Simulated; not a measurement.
# Heat carried by phonons in MgO (Periclase, Fm-3m)

Aim: the lattice thermal conductivity of MgO (Periclase) against temperature, and which phonons carry it.

Measurements to reproduce:
- thermal conductivity 60 W/m/K near room temperature (given in “Combining the AFLOW GIBBS and Elastic Libraries to efficiently and robustly screen thermo-mechanical properties of solids”, 2017, arXiv:1611.05714)
- thermal conductivity 60 W/m/K near room temperature (given in “Predicting the lattice thermal conductivity of solids by solving the Boltzmann transport equation: AFLOW - AAPL an automated, accurate and efficient framework”, 2017, arXiv:1611.05481)

Main program and level: unnamed code; DFT PBEsol, scalar-relativistic, plane waves, PAW; PAW set soft_1.

The database entry behind the starting cell differs from later determinations by our own check (about 0.1 % long), so it need not match the best structure at ambient conditions.

## 1. The structure

It takes space group Fm-3m (No. 225, cubic). The conventional cell has a = 4.217 Å, b = 4.217 Å, c = 4.217 Å, α = 90.00°, β = 90.00°, γ = 90.00°. Nearest to Mg lie 6 O at 2.11 Å. O has 6 Mg at 2.11 Å nearest. Farther neighbours and most contacts between anions are not listed.

Coordinates:

```cif
data_structure
_symmetry_space_group_name_H-M 'P 1'
_symmetry_Int_Tables_number 1
_cell_length_a 2.9819
_cell_length_b 2.9819
_cell_length_c 2.9819
_cell_angle_alpha 60.000
_cell_angle_beta 60.000
_cell_angle_gamma 60.000
_cell_volume 18.75
loop_
_atom_site_label
_atom_site_type_symbol
_atom_site_fract_x
_atom_site_fract_y
_atom_site_fract_z
_atom_site_occupancy
Mg1 Mg 0.00000 0.00000 0.00000 1
O2 O 0.50000 0.50000 0.50000 1
```

## 2. A first coarse run

Before spending time, one coarse run tells the gap and the pressure of the starting cell.

Input file input.yaml:

```yaml
crystal:
  lattice:
    - [0.0, 2.1085, 2.1085]
    - [2.1085, 0.0, 2.1085]
    - [2.1085, 2.1085, 0.0]
  atoms:
    - { symbol: Mg, position: [0.0, 0.0, 0.0] }
    - { symbol: O, position: [0.5, 0.5, 0.5] }
kpoints:
  mp_grid: { grid: [8, 8, 8] }
hamiltonian:
  xc: pbesol
  pseudopotentials: { kind: paw, paw: { folder: soft_1 }, xc_functional: pbe }
scf:
  occupations: { method: gaussian, width: 0.1 }
  lower_state_search: "off"
output:
  forces: true
  stress: true
  eigenvalues: true
```

On the command line:

```
$ dft run input.yaml --threads 18 --pin off --max-ram 92160MiB --backend cuda --events-out ev --progress --plain --runs-dir out --max-vram 78GiB
```

Numbers of over 12 decimals in the logs are rounded to 6 here.

The program printed:

```text
Engine: dft, aarch64-unknown-linux-gnu
Pseudopotentials: kind: paw
Pseudopotential: Mg, paw, valence charge 10, recommended cutoff 420 eV (normal), soft_1/Mg.paw
Pseudopotential: O, paw, valence charge 6, recommended cutoff 420 eV (normal), soft_1/O.paw
Functional definition: PBEsol
  exchange = pbesol_x
  correlation = pbesol_c
device memory: the entry about to start is reckoned to put 0.6 GiB on a device that reports 106.1 GiB free (of which the cap on the GPU budget leaves the run 78.0 GiB)
GPU FFT provider: cuFFT
GPU libraries: cuBLAS 13.8.1, cuFFT 12.4.0, cuSOLVER 12.3.2
GPU matrix products: emulated (plane waves: as basis.precision tells), large ones in fixed point in workspaces of 1.00 GiB
Crystal: 2 atoms, lattice volume = 18.748 Å³
Basis set: ecut = 420 eV, 339 PW (Γ), exchange–correlation on 40×40×40 points (8 copies of the dense FFT grid, shifted against one another)
Bands: 12, of which v1, the nominal top of the filled ones, is band 8 counted from 1 (7 counted from 0)
Symmetry: 48 space group operations
Space group: Fm-3m (ITA 225), of the structure as read, at distance tolerance 2.7e-5 Å
k-points: 29 of 512
Non-local potential: Mg, projectors of the file, l = 0: 3, l = 1: 2, l = 2: 1
Non-local potential: O, projectors of the file, l = 0: 2, l = 1: 2, l = 2: 1
PAW form: soft (Blöchl's): semilocal exchange-correlation on the pseudo side does not see the compensation charge
PAW frozen core: Mg, regenerated for the run's functional, and the local potential with it (the file was generated under x = pbe(κ = 0.804, μ = 0.219515), c = pbe(β = 0.066725))
PAW frozen core: O, regenerated for the run's functional, and the local potential with it (the file was generated under x = pbe(κ = 0.804, μ = 0.219515), c = pbe(β = 0.066725))
PAW one-centre angular grid: Mg, 110 points (default); XC on 64 Gauss nodes
PAW one-centre angular grid: O, 110 points (default); XC on 64 Gauss nodes
Initial density: superposition of atomic densities (chi_scale 0.1, normalization cell, long waves kept (reshape's long-wave potential 0.00 eV rms))
Initial wavefunctions: pseudopotential atomic-orbital guess
GPU buffer pool allocated for 8000 grid points (all kernels)
GPU transforms: local potential and band sums: pruned to the plane-wave sphere, on 20×20×20
Functional: x = pbesol(κ = 0.804, μ = 0.123457), c = pbesol(β = 0.046)
SCF iter   1: F=—  HF=-2475.878738 eV  |F-HF|=—  |Δ(HF+E_count)|=         —  Δρ=7.13e-2  dr2=4.75e-1  ethr=3.10e-3  ⟨swp⟩=5.8  Hψ=2132  notcnv=0
preconditioner: auto → none  [insulator: Δε(μ)=4.249 eV  Ē_g=18.143 eV  σ=0.100 eV  W_gap=1.00  n_scr=8 (ndim 8)  ℏωp=24.3 eV  f_vac=0.000  D(μ)=0.00/eV (n_scr^D=0)  ε∞_Penn≈2.8]
SCF iter   2: F=—  HF=-2475.836846 eV  |F-HF|=—  |Δ(HF+E_count)|=   4.19e-2  Δρ=2.70e-2  dr2=7.80e-2  ethr=2.97e-3  ⟨swp⟩=2.5  Hψ=749  notcnv=0
SCF iter   3: F=—  HF=-2475.871789 eV  |F-HF|=—  |Δ(HF+E_count)|=   3.49e-2  Δρ=4.98e-3  dr2=3.43e-3  ethr=4.87e-4  ⟨swp⟩=2.4  Hψ=627  notcnv=0
SCF iter   4: F=—  HF=-2475.874167 eV  |F-HF|=—  |Δ(HF+E_count)|=   2.38e-3  Δρ=3.73e-4  dr2=1.91e-5  ethr=2.14e-5  ⟨swp⟩=2.4  Hψ=570  notcnv=0
SCF iter   5: F=—  HF=-2475.874128 eV  |F-HF|=—  |Δ(HF+E_count)|=   3.89e-5  Δρ=3.72e-5  dr2=9.96e-8  ethr=1.19e-7  ⟨swp⟩=2.1  Hψ=569  notcnv=0
SCF iter   6: F=-2475.874128 eV  HF=-2475.874128 eV  |F-HF|=3.46e-11  |Δ(HF+E_count)|=   5.18e-8  Δρ=3.51e-6  dr2=7.14e-10  ethr=6.22e-10  ⟨swp⟩=5.1  Hψ=1826  notcnv=0
SCF 1 converged in 6 iterations: F = -2475.874128 eV  dr2 = 7.14e-10
  greatest PAW one-centre occupation: 1.000 electrons in one spin orbital (limit 2), on the Mg atom at site 0 (counted from 0), in its partial waves of l = 0
SCF converged after 6 iterations
Free energy (F): -2475.874128 eV
Harris-Foulkes:  -2475.874128 eV  (|F-HF|=3.46e-11)
Internal energy: -2475.874128 eV  (E = F + TS)
E sigma→0 (E₀):  -2475.874128 eV
Fermi energy:    10.195452 eV
--- Per-component energies (eV) ---
  E_band       = -294.008551
  E_kinetic    = 242.642895
  E_local      = -1693.672405  (includes V_loc(G=0)·N_el)
  E_nonlocal   = 247.635811
  E_hartree    = 560.909562
  E_xc         = -99.343482
  E_vxc        = -127.963743  (∫ρ·V_xc dr)
  E_paw        = -446.284511  (= ΣΔE_a)
  E_vpaw       = -84.471532  (= ΣTr[D̂ρ^β])
  E_aug_tail   = 0.000728  (compensation charges beyond the density's cutoff)
  E_ewald      = -1287.856876
  E_core_change = 0.094150  (= ΣΔE_core)
  E_smearing   = -0.000000  (= −TS)
  E_closure    = -0.000000  (closes the sum)
  Σ components = -2475.874128   (vs F -2475.874128, Δ=0.00e0)
--- Forces (eV/Å), atoms counted from 1 ---
  atom   1  Mg    -0.00000000     0.00000000    -0.00000000
  atom   2  O      0.00000000    -0.00000000     0.00000000
  max |Σ_I F_I| component: 7.65e-26 eV/Å
--- Stress (GPa, compression-positive) ---
       -0.238524      -0.000000       0.000000
       -0.000000      -0.238524      -0.000000
       -0.000000       0.000000      -0.238524
  P = ⅓ Tr σ = -0.2385 GPa (-2.385 kbar)
--- Band table (eV; the first three rows and the last of 29) ---
  k-point 0: bands = [... 4 lower, -9.2812, 7.8910, 7.8910, 7.8910, 12.4975, 23.5225, 23.5225, 23.5225]
  k-point 1: bands = [... 4 lower, -9.1102, 6.9247, 7.7879, 7.7879, 13.4170, 21.8205, 23.8773, 23.8773]
  k-point 2: bands = [... 4 lower, -8.6667, 5.2095, 7.5507, 7.5507, 14.8523, 20.2835, 24.3757, 24.3757]
  k-point 28: bands = [... 4 lower, -7.6527, 4.9229, 4.9229, 6.1100, 19.3699, 19.3699, 19.9235, 23.2507]
```

It took 1.6 s on 1 × NVIDIA GB200 with 18 threads of Arm Neoverse V2, shared host; peak memory 1 GiB.

Numbers from this step:

| Quantity | Value |
| --- | --- |
| pressure | -0.2385 GPa |
| gap on the k-mesh | 4.606 eV |
| volume per atom | 9.374 Å³/atom |

The start is under -0.24 GPa at this level and looks like an insulator or semiconductor on this mesh.

## 3. Relaxation

The vibrations must be taken about the equilibrium of this functional, not about the starting cell, so the structure is relaxed.

input.yaml, the sections that differ from step 2:

```yaml
kpoints:
  mp_grid: { grid: [10, 10, 10] }
scf:
  occupations: { method: gaussian, width: 0.02 }
  lower_state_search: "off"
relax:
  adjacent_minimum: "off"
  f_tol: 0.005
  max_steps: 80
  cell: { stress_tol: 0.05 }
# crystal, hamiltonian, output: as in step 2
```

The program printed:

```text
[...]
Crystal: 2 atoms, lattice volume = 18.748 Å³
Basis set: ecut = 420 eV, 339 PW (Γ), exchange–correlation on 40×40×40 points (8 copies of the dense FFT grid, shifted against one another)
Bands: 12, of which v1, the nominal top of the filled ones, is band 8 counted from 1 (7 counted from 0)
Symmetry: 48 space group operations
[...]
k-points: 47 of 1000
[...]
SCF iter   1: F=—  HF=-2475.877919 eV  |F-HF|=—  |Δ(HF+E_count)|=         —  Δρ=7.12e-2  dr2=4.74e-1  ethr=3.10e-3  ⟨swp⟩=5.9  Hψ=3438  notcnv=0
[...]
SCF iter   2: F=—  HF=-2475.836611 eV  |F-HF|=—  |Δ(HF+E_count)|=   4.13e-2  Δρ=2.71e-2  dr2=7.82e-2  ethr=2.96e-3  ⟨swp⟩=2.3  Hψ=1181  notcnv=0
[...]
SCF iter   6: F=-2475.874204 eV  HF=-2475.874204 eV  |F-HF|=1.06e-10  |Δ(HF+E_count)|=   1.52e-7  Δρ=4.69e-6  dr2=1.07e-9  ethr=6.25e-10  ⟨swp⟩=5.6  Hψ=3166  notcnv=0
SCF 1 converged in 6 iterations: F = -2475.874204 eV  dr2 = 1.07e-9
[...]
relax step   1: F+E_penalty+E_count = -2475.87420394 eV  Δ(F+E_penalty+E_count) = +0.000e0 eV  max|allowed force component| = 4.470e-26 eV/Å  Δτ_max = 0.0000 Å  P = -0.234 GPa  Ω = 18.748 Å³  (6 SCF iters, dr2 threshold 1.00e-7 eV, accepted)
[...]
Crystal: 2 atoms, lattice volume = 18.736 Å³
[...]
iter 1 solved again at ethr=3.99e-9 eV; its pass at ethr=3.10e-3 eV (dr2=6.38e-7 eV) is discarded
[...]
SCF iter   6: F=-2475.874246 eV  HF=-2475.874246 eV  |F-HF|=4.55e-13  |Δ(HF+E_count)|=  1.36e-12  Δρ=5.33e-9  dr2=1.74e-15  ethr=1.00e-12  ⟨swp⟩=1.0  Hψ=1316  notcnv=0
SCF 2 converged in 6 iterations: F = -2475.874246 eV  dr2 = 1.74e-15
relax step   2: F+E_penalty+E_count = -2475.87424650 eV  Δ(F+E_penalty+E_count) = -4.255e-5 eV  max|allowed force component| = 1.286e-26 eV/Å  Δτ_max = 0.0000 Å  P = -0.133 GPa  Ω = 18.736 Å³  energy of the carried Pulay correction = +2.916e-5 eV  (6 SCF iters, dr2 threshold 1.37e-7 eV, accepted)
[...]
Crystal: 2 atoms, lattice volume = 18.721 Å³
[...]
SCF iter   6: F=-2475.874291 eV  HF=-2475.874291 eV  |F-HF|=0.00e0  |Δ(HF+E_count)|=  2.27e-12  Δρ=7.73e-9  dr2=4.07e-15  ethr=1.00e-12  ⟨swp⟩=1.0  Hψ=1317  notcnv=0
SCF 3 converged in 6 iterations: F = -2475.874291 eV  dr2 = 4.07e-15
relax step   3: F+E_penalty+E_count = -2475.87429139 eV  Δ(F+E_penalty+E_count) = -4.490e-5 eV  max|allowed force component| = 7.910e-27 eV/Å  Δτ_max = 0.0000 Å  P = +0.000 GPa  Ω = 18.721 Å³  energy of the carried Pulay correction = +6.766e-5 eV  (6 SCF iters, dr2 threshold 4.43e-8 eV, accepted)
[...]
SCF iter   1: F=—  HF=-2475.874206 eV  |F-HF|=—  |Δ(HF+E_count)|=         —  Δρ=1.35e-5  dr2=4.67e-9  ethr=1.16e-7  ⟨swp⟩=3.5  Hψ=5143  notcnv=0
eigensolver tolerance schedule: the retry pair's looser diagonalisation over-reported the residual by 3957.05 of it (diagonalisation noise at 0.17 of the residual, at the tolerance the schedule requests for it); recorded, not acted on — ethr = c·dr2/N_el stays at c = 1.0e-1
[...]
SCF iter   2: F=—  HF=-2475.874201 eV  |F-HF|=—  |Δ(HF+E_count)|=   5.15e-6  Δρ=6.63e-6  dr2=1.01e-9  ethr=2.92e-11  ⟨swp⟩=2.9  Hψ=1111  notcnv=0
[...]
SCF iter   8: F=-2475.874201 eV  HF=-2475.874201 eV  |F-HF|=0.00e0  |Δ(HF+E_count)|=  4.55e-13  Δρ=5.65e-10  dr2=1.40e-17  ethr=1.00e-12  ⟨swp⟩=2.0  Hψ=1586  notcnv=0
SCF 4 converged in 8 iterations: F = -2475.874201 eV  dr2 = 1.40e-17
relax step   4: F+E_penalty+E_count = -2475.87420074 eV  Δ(F+E_penalty+E_count) = +9.065e-5 eV  max|allowed force component| = 3.681e-30 eV/Å  Δτ_max = 0.0000 Å  P = -0.008 GPa  Ω = 18.721 Å³  stress off target by 8.04e-3 GPa  SCF on the basis re-selected at this cell (its energy is not comparable with the rows above)  (8 SCF iters)
basis re-selected at this cell: Δ(F+E_penalty+E_count) = +9.065e-5 eV, ΔP = -0.008 GPa vs the last step (what re-selecting the basis moved, of the pressure what is left beyond the Pulay correction that the steps carried, after the strain that the cell walked since its last selection, with what the two solves' SCF thresholds leave and, on support functions, any second-order correction that the steps lacked; it is no m [...]
SCF converged after 8 iterations
Free energy (F): -2475.874201 eV
[...]
Internal energy: -2475.874201 eV  (E = F + TS)
E sigma→0 (E₀):  -2475.874201 eV
Fermi energy:    10.218996 eV
[...]
--- Stress (GPa, compression-positive) ---
       -0.008045      -0.000000      -0.000000
       -0.000000      -0.008045      -0.000000
       -0.000000      -0.000000      -0.008045
  P = ⅓ Tr σ = -0.0080 GPa (-0.080 kbar)
--- Band table (eV; the first three rows and the last of 47) ---
  k-point 0: bands = [... 4 lower, -9.2709, 7.9088, 7.9088, 7.9088, 12.5291, 23.5484, 23.5484, 23.5484]
  k-point 1: bands = [... 4 lower, -9.1599, 7.2477, 7.8411, 7.8411, 13.1625, 22.2774, 23.7860, 23.7860]
  k-point 2: bands = [... 4 lower, -8.8550, 5.9154, 7.6697, 7.6697, 14.3548, 20.7658, 24.2699, 24.2699]
  k-point 46: bands = [... 4 lower, -7.6442, 4.5521, 5.3632, 6.1644, 18.7521, 19.6342, 19.9395, 23.6952]
--- Relaxed structure (3 steps of the walk, 3 accepted, 1 SCFs on fresh bases) ---
  F+E_penalty+E_count = -2475.87420074 eV   max|allowed force component| = 3.681e-30 eV/Å   (the final SCF, on the basis selected at the relaxed cell)
  cell:  # Å, volume = 18.7207 Å³
    - [0, 2.107483, 2.107483]
    - [2.107483, 0, 2.107483]
    - [2.107483, 2.107483, 0]
  atoms:
    - { symbol: Mg, position: [0, 0, 0] }
    - { symbol: O, position: [0.5, 0.5, 0.5] }
```

The job ended after 5.1 s (1 × NVIDIA GB200 with 18 threads; peak memory 1 GiB; 9.8 s of CPU time).

Little changed from the start: no atom moved by 0.005 Å and no cell edge by 0.1 %.

This step gave:

| Item | Value |
| --- | --- |
| pressure | -0.008045 GPa |
| gap on the k-mesh | 4.620 eV |
| volume per atom | 9.360 Å³/atom |

## 4. Tight relaxation

The relaxation is repeated with tighter thresholds on force and stress, since phonons are sensitive to what is left; a change of mesh or smearing in the input moves the cell too.

input.yaml, the sections that differ from step 3:

```yaml
crystal:
  lattice:
    - [0.0, 2.1074831293, 2.1074831293]
    - [2.1074831293, 0.0, 2.1074831293]
    - [2.1074831293, 2.1074831293, 0.0]
  atoms:
    - { symbol: Mg, position: [0.0, 0.0, 0.0] }
    - { symbol: O, position: [0.5, 0.5, 0.5] }
kpoints:
  mp_grid: { grid: [12, 12, 12] }
scf:
  occupations: { method: fixed }
  lower_state_search: "off"
relax:
  adjacent_minimum: "off"
  f_tol: 0.001
  max_steps: 60
  cell: { stress_tol: 0.01 }
# hamiltonian, output: as in step 3
```

The program printed:

```text
[...]
GPU FFT provider: cuFFT
GPU libraries: cuBLAS 13.8.1, cuFFT 12.4.0, cuSOLVER 12.3.2
[...]
Crystal: 2 atoms, lattice volume = 18.721 Å³
Basis set: ecut = 420 eV, 339 PW (Γ), exchange–correlation on 40×40×40 points (8 copies of the dense FFT grid, shifted against one another)
[...]
k-point 71: bands = [... 4 lower, -7.6378, 4.9361, 4.9361, 6.1251, 19.3973, 19.3973, 19.9585, 23.2874]
--- Relaxed structure (1 steps of the walk, 1 accepted, 1 SCFs on fresh bases) ---
[...]
cell:  # Å, volume = 18.7207 Å³
    - [0.0, 2.1074831293, 2.1074831293]
    - [2.1074831293, 0.0, 2.1074831293]
    - [2.1074831293, 2.1074831293, 0.0]
  atoms:
    - { symbol: Mg, position: [0.0, 0.0, 0.0] }
    - { symbol: O, position: [0.5, 0.5, 0.5] }
[key lines of the parts left out:]
SCF converged after 5 iterations
Free energy (F): -2475.874240 eV
Fermi energy:    7.908776 eV
P = ⅓ Tr σ = -0.0053 GPa (-0.053 kbar)
```

The job ended after 4.6 s (1 × NVIDIA GB200 with 18 threads; peak memory 1 GiB).

Little changed from the start: no atom moved by 0.005 Å and no cell edge by 0.1 %.

This step gave:

```yaml
pressure: -0.005344 GPa
```

The residual pressure is -0.0053 GPa, small enough for phonons.

## 5. A faulty attempt

This input was changed on purpose, to see how the program answers.

input.yaml, the sections that differ from step 4:

```yaml
kpoints:
  mp_grid: { grid: [10, 10, 10] }
scf:
  occupations: { method: fixed }
  lower_state_search: "off"
  max_iter: 80
output:
  eigenvalues: true
phonons:
  supercell: [3, 3, 3]
  dielectric: false
  third_order: { supercell: [3, 3, 3], pair_cutoff: 2.257 }
  lattice_thermal_conductivity:
    qmesh: [13, 13, 13]
    temperatures: [300]
    isotope_mass_variance:
      - { species: Mg, variance: 0.0007399 }
      - { species: O, variance: 3.359e-05 }
# crystal, hamiltonian: as in step 4
# relax: removed
```

The program printed:

```text
Error: 6 input errors — fix all and re-run
  1. invalid value for `phonons.supercell`: axis 0: the count 3 must divide kpoints.mp_grid.grid dimension 10 — the displaced supercells solve the k-mesh folded onto them, whose points must be the deck's own; the next dimension that the batch's repeats divide is 12
  2. invalid value for `phonons.supercell`: axis 1: the count 3 must divide kpoints.mp_grid.grid dimension 10 — the displaced supercells solve the k-mesh folded onto them, whose points must be the deck's own; the next dimension that the batch's repeats divide is 12
  3. invalid value for `phonons.supercell`: axis 2: the count 3 must divide kpoints.mp_grid.grid dimension 10 — the displaced supercells solve the k-mesh folded onto them, whose points must be the deck's own; the next dimension that the batch's repeats divide is 12
  4. invalid value for `phonons.third_order.supercell`: axis 0: the count 3 must divide kpoints.mp_grid.grid dimension 10 — the displaced supercells solve the k-mesh folded onto them, whose points must be the deck's own; the next dimension that the batch's repeats divide is 12
  5. invalid value for `phonons.third_order.supercell`: axis 1: the count 3 must divide kpoints.mp_grid.grid dimension 10 — the displaced supercells solve the k-mesh folded onto them, whose points must be the deck's own; the next dimension that the batch's repeats divide is 12
  6. invalid value for `phonons.third_order.supercell`: axis 2: the count 3 must divide kpoints.mp_grid.grid dimension 10 — the displaced supercells solve the k-mesh folded onto them, whose points must be the deck's own; the next dimension that the batch's repeats divide is 12
```

The job ended after 0.03 s (18 threads; peak memory 0.035 GiB).

The input was rejected at the start.

The program's message: “Error: 6 input errors — fix all and re-run
  1. invalid value for `phonons.supercell`: axis 0: the count 3 must divide kpoints.mp_grid.grid dimension 10 — the displaced supercells solve the k-mesh fol …”

The fault put into the input: a k mesh that the supercell doesn't divide.

(Part 1 of 4 ends here.)

[Logs are printed without paths, hosts, clocks, repeated set-up lines and the standing remarks that a program may print on its own settings, such as how far it seeks lower states.]

[Hosts, paths, dates, database ids (printed as entryN), source tags and the programs' standing remarks are cut or masked in the printed files.]

[A step with changed settings may run another functional than the one named; its input shows which.]
